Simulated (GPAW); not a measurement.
# AlN: second-harmonic generation and kin

How strongly does AlN double the frequency of light?

Method: DFT, PBE, plane-wave PAW (GPAW data sets), scalar-relativistic, independent-particle second-harmonic generation, in GPAW 26.7.0.

Report form: the programs' logs are mostly left out.

### 1. Set-up

It takes space group F-43m (No. 216, cubic). The conventional cell has a = 4.368 Å, b = 4.368 Å, c = 4.368 Å, α = 90.00°, β = 90.00°, γ = 90.00°. Nearest to Al lie 4 N at 1.89 Å. Nearest to N lie 4 Al at 1.89 Å. Farther neighbours and most contacts between anions are not listed.

### 2. Ground state

The self-consistent density comes first; it also tells whether there is a gap, which decides the occupations and the need for a Drude term.

This step: DFT, PBE, plane-wave PAW (GPAW data sets), scalar-relativistic, ground state (GPAW 26.7.0).

The input, gs.py:

```python
from ase import Atoms
from ase.dft.bandgap import bandgap
from gpaw import GPAW, PW, FermiDirac

atoms = Atoms(['Al', 'N'],
              cell=[[0.000000000000, 2.183993559600, 2.183993559600],
                    [2.183993559600, 0.000000000000, 2.183993559600],
                    [2.183993559600, 2.183993559600, 0.000000000000]],
              scaled_positions=[[0.000000000000, 0.000000000000, 0.000000000000],
                                [0.250000000000, 0.250000000000, 0.250000000000]],
              pbc=[True, True, True])
atoms.calc = GPAW(mode=PW(500), xc='PBE', kpts={'size': (9, 9, 9), 'gamma': True},
                  occupations=FermiDirac(0.05), maxiter=150, txt='gs.txt')
print('energy (eV)', atoms.get_potential_energy())
print('Fermi level (eV)', atoms.calc.get_fermi_level())
print('valence electrons', atoms.calc.get_number_of_electrons())
print('gap (eV)', bandgap(atoms.calc, output=None)[0])
print('direct gap (eV)', bandgap(atoms.calc, direct=True, output=None)[0])
atoms.calc.write('gs.gpw')
```

Launch:

```bash
$ OMP_NUM_THREADS=1 python gs.py
```

It took 3 s on 1 thread of Arm Neoverse V2, shared host; peak memory 0.12 GiB.

This step gave:

| Item | Value |
| --- | --- |
| energy | -14.21 eV |
| Fermi energy | 6.986 eV |
| gap on the k-mesh | 3.463 eV |
| direct gap on the mesh | 4.111 eV |
| electrons | 8 |

There is a gap, 3.46 eV on this mesh (points off the mesh can give less).

### 3. Momentum matrix elements

First the matrix elements, on the mesh without point-group folding.

This step: DFT, PBE, plane-wave PAW (GPAW data sets), scalar-relativistic, bands at fixed density, momentum matrix elements (GPAW 26.7.0).

The input, nlo.py:

```python
from ase.dft.bandgap import bandgap
from gpaw import GPAW, FermiDirac
from gpaw.nlopt.matrixel import make_nlodata

calc = GPAW('gs.gpw').fixed_density(kpts={'size': (12, 12, 12), 'gamma': False}, nbands=22, convergence={'bands': 16},
                                    occupations=FermiDirac(0.001), symmetry={'point_group': False, 'time_reversal': True}, txt='nlo.txt')
print('gap (eV)', bandgap(calc, output=None)[0])
print('direct gap (eV)', bandgap(calc, direct=True, output=None)[0])
print('top band over the Fermi level (eV)', min(calc.get_eigenvalues(kpt=k)[15] for k in range(len(calc.get_ibz_k_points()))) - calc.get_fermi_level())
calc.write('nlo.gpw', mode='all')
make_nlodata('nlo.gpw', ni=0, nf=16).write('mml.npz')
```

Launch:

```bash
$ OMP_NUM_THREADS=1 python nlo.py
```

Wall time 90 s (1 thread); peak memory 0.45 GiB.

Numbers from this step:

| Item | Value |
| --- | --- |
| direct gap on the mesh | 4.264 eV |

### 4. Second-harmonic generation

χ(2) couples two photons to one and vanishes in a crystal with a centre of inversion.

This step: DFT, PBE, plane-wave PAW (GPAW data sets), scalar-relativistic, independent-particle second-harmonic generation (GPAW 26.7.0).

The input, shg.py:

```python
import numpy as np
from gpaw.mpi import world
from gpaw.nlopt.basic import NLOData
from gpaw.nlopt.shg import get_shg

nlodata = NLOData.load('mml.npz', comm=world)
w = np.linspace(0.05, 6, 121)
for pol in ['xyz']:
    x = get_shg(nlodata, freqs=w, eta=0.05, pol=pol, eshift=0, gauge='lg', out_name=f'shg_{pol}.npy')
    np.savetxt(f'shg_{pol}.txt', np.c_[w, x[1].real * 1e12, x[1].imag * 1e12], fmt='%.5g', header='eV, Re and Im chi(2) in pm/V')
```

Launch:

```bash
$ OMP_NUM_THREADS=1 python shg.py
```

Wall time 14 s (1 thread); peak memory 0.1 GiB.

This step gave:

* largest chi(2) component at low energy: 0.01404 pm/V
* largest chi(2) at a resonance: 62.54 pm/V

The |χ(2)(−2ω;ω,ω)|, xyz by pump photon energy:

pump photon energy (eV), |χ(2)(−2ω;ω,ω)|, xyz (pm/V) and a bar:
```
      0.2        0.0 
      0.4        0.0 
      0.6        0.0 
      0.8        0.1 
      1.0        0.1 
      1.2        0.1 
      1.4        0.2 
      1.6        0.3 
      1.8        0.6 
      2.0        1.5 #
      2.2        2.0 #
      2.4        3.1 ##
      2.6        3.1 ##
      2.8        3.7 ##
      3.0        1.8 #
      3.2        5.5 ###
      3.4        4.1 ##
      3.6        8.0 ####
      3.8       12.9 ######
      4.0       22.3 ###########
      4.2       27.4 #############
      4.4       29.2 ##############
      4.6       29.9 ###############
      4.8       19.9 ##########
      5.0       15.2 #######
      5.2       26.6 #############
      5.4       23.2 ###########
      5.6       48.1 ########################
      5.8       58.3 #############################
      6.0       60.8 ##############################
```

### 5. Shift current

Without inversion, absorption moves charge within the cell, which gives a direct current under uniform light.

This step: DFT, PBE, plane-wave PAW (GPAW data sets), scalar-relativistic, independent-particle shift current (GPAW 26.7.0).

The input, shift.py:

```python
import numpy as np
from gpaw.mpi import world
from gpaw.nlopt.basic import NLOData
from gpaw.nlopt.shift import get_shift

nlodata = NLOData.load('mml.npz', comm=world)
w = np.linspace(0.0, 8, 121)
for pol in ['xyz']:
    x = get_shift(nlodata, freqs=w, eta=0.2, pol=pol, eshift=0, Etol=0.01, out_name=f'shift_{pol}.npy')
    np.savetxt(f'shift_{pol}.txt', np.c_[w, x[1].real * 1e6], fmt='%.5g', header='eV, sigma in uA/V^2')
```

Launch:

```bash
$ OMP_NUM_THREADS=1 python shift.py
```

Elapsed: 1.3 s, on 1 thread; peak memory 0.1 GiB.

This step gave:

```
largest shift conductivity in size : 5.606 uA/V²
```

Shift-current conductivity, xyz against photon energy:

```
photon energy (eV)  shift-current conductivity, xyz (uA/V²)
               0.0                                        0
               0.5                                 -0.00240
               1.0                                 -0.00488
               1.5                                 -0.00753
               2.0                                  -0.0104
               2.5                                  -0.0136
               3.0                                  -0.0167
               3.5                                  -0.0180
               4.0                                   7.6e-5
               4.5                                   0.0917
               5.0                                    0.120
               5.5                                  -0.0673
               6.0                                   -0.323
               6.5                                   -0.737
               7.0                                    -1.18
               7.5                                    -1.95
               8.0                                    -5.61
```

### 6. Outcome

```
largest chi(2) component at low energy (second-harmonic generation, xyz) : 0.0140 pm/V
largest shift conductivity in size (shift current)                       : 5.61 uA/V²
```

In words: The largest component at low energy is 0.0140 pm/V; the highest resonance of the components run reaches 63 pm/V on the program's fine grid, a height that hangs on mesh and broadening. Heights and fine structure depend on the k-mesh and the broadening typed. These are independent-particle sums without local fields or excitons, and a gap that is too small makes χ(2) too large. Second-order sums converge slowly in k, and this mesh is coarse, so single components can be off by a large factor.

[Machine, clock and banner lines and Python warnings are left out of the logs.]

[Logs are printed without paths, hosts, clocks, repeated set-up lines and the standing remarks that a program may print on its own settings, such as how far it seeks lower states.]

[Hosts, paths, dates, database ids (printed as entryN), source tags and the programs' standing remarks are cut or masked in the printed files.]
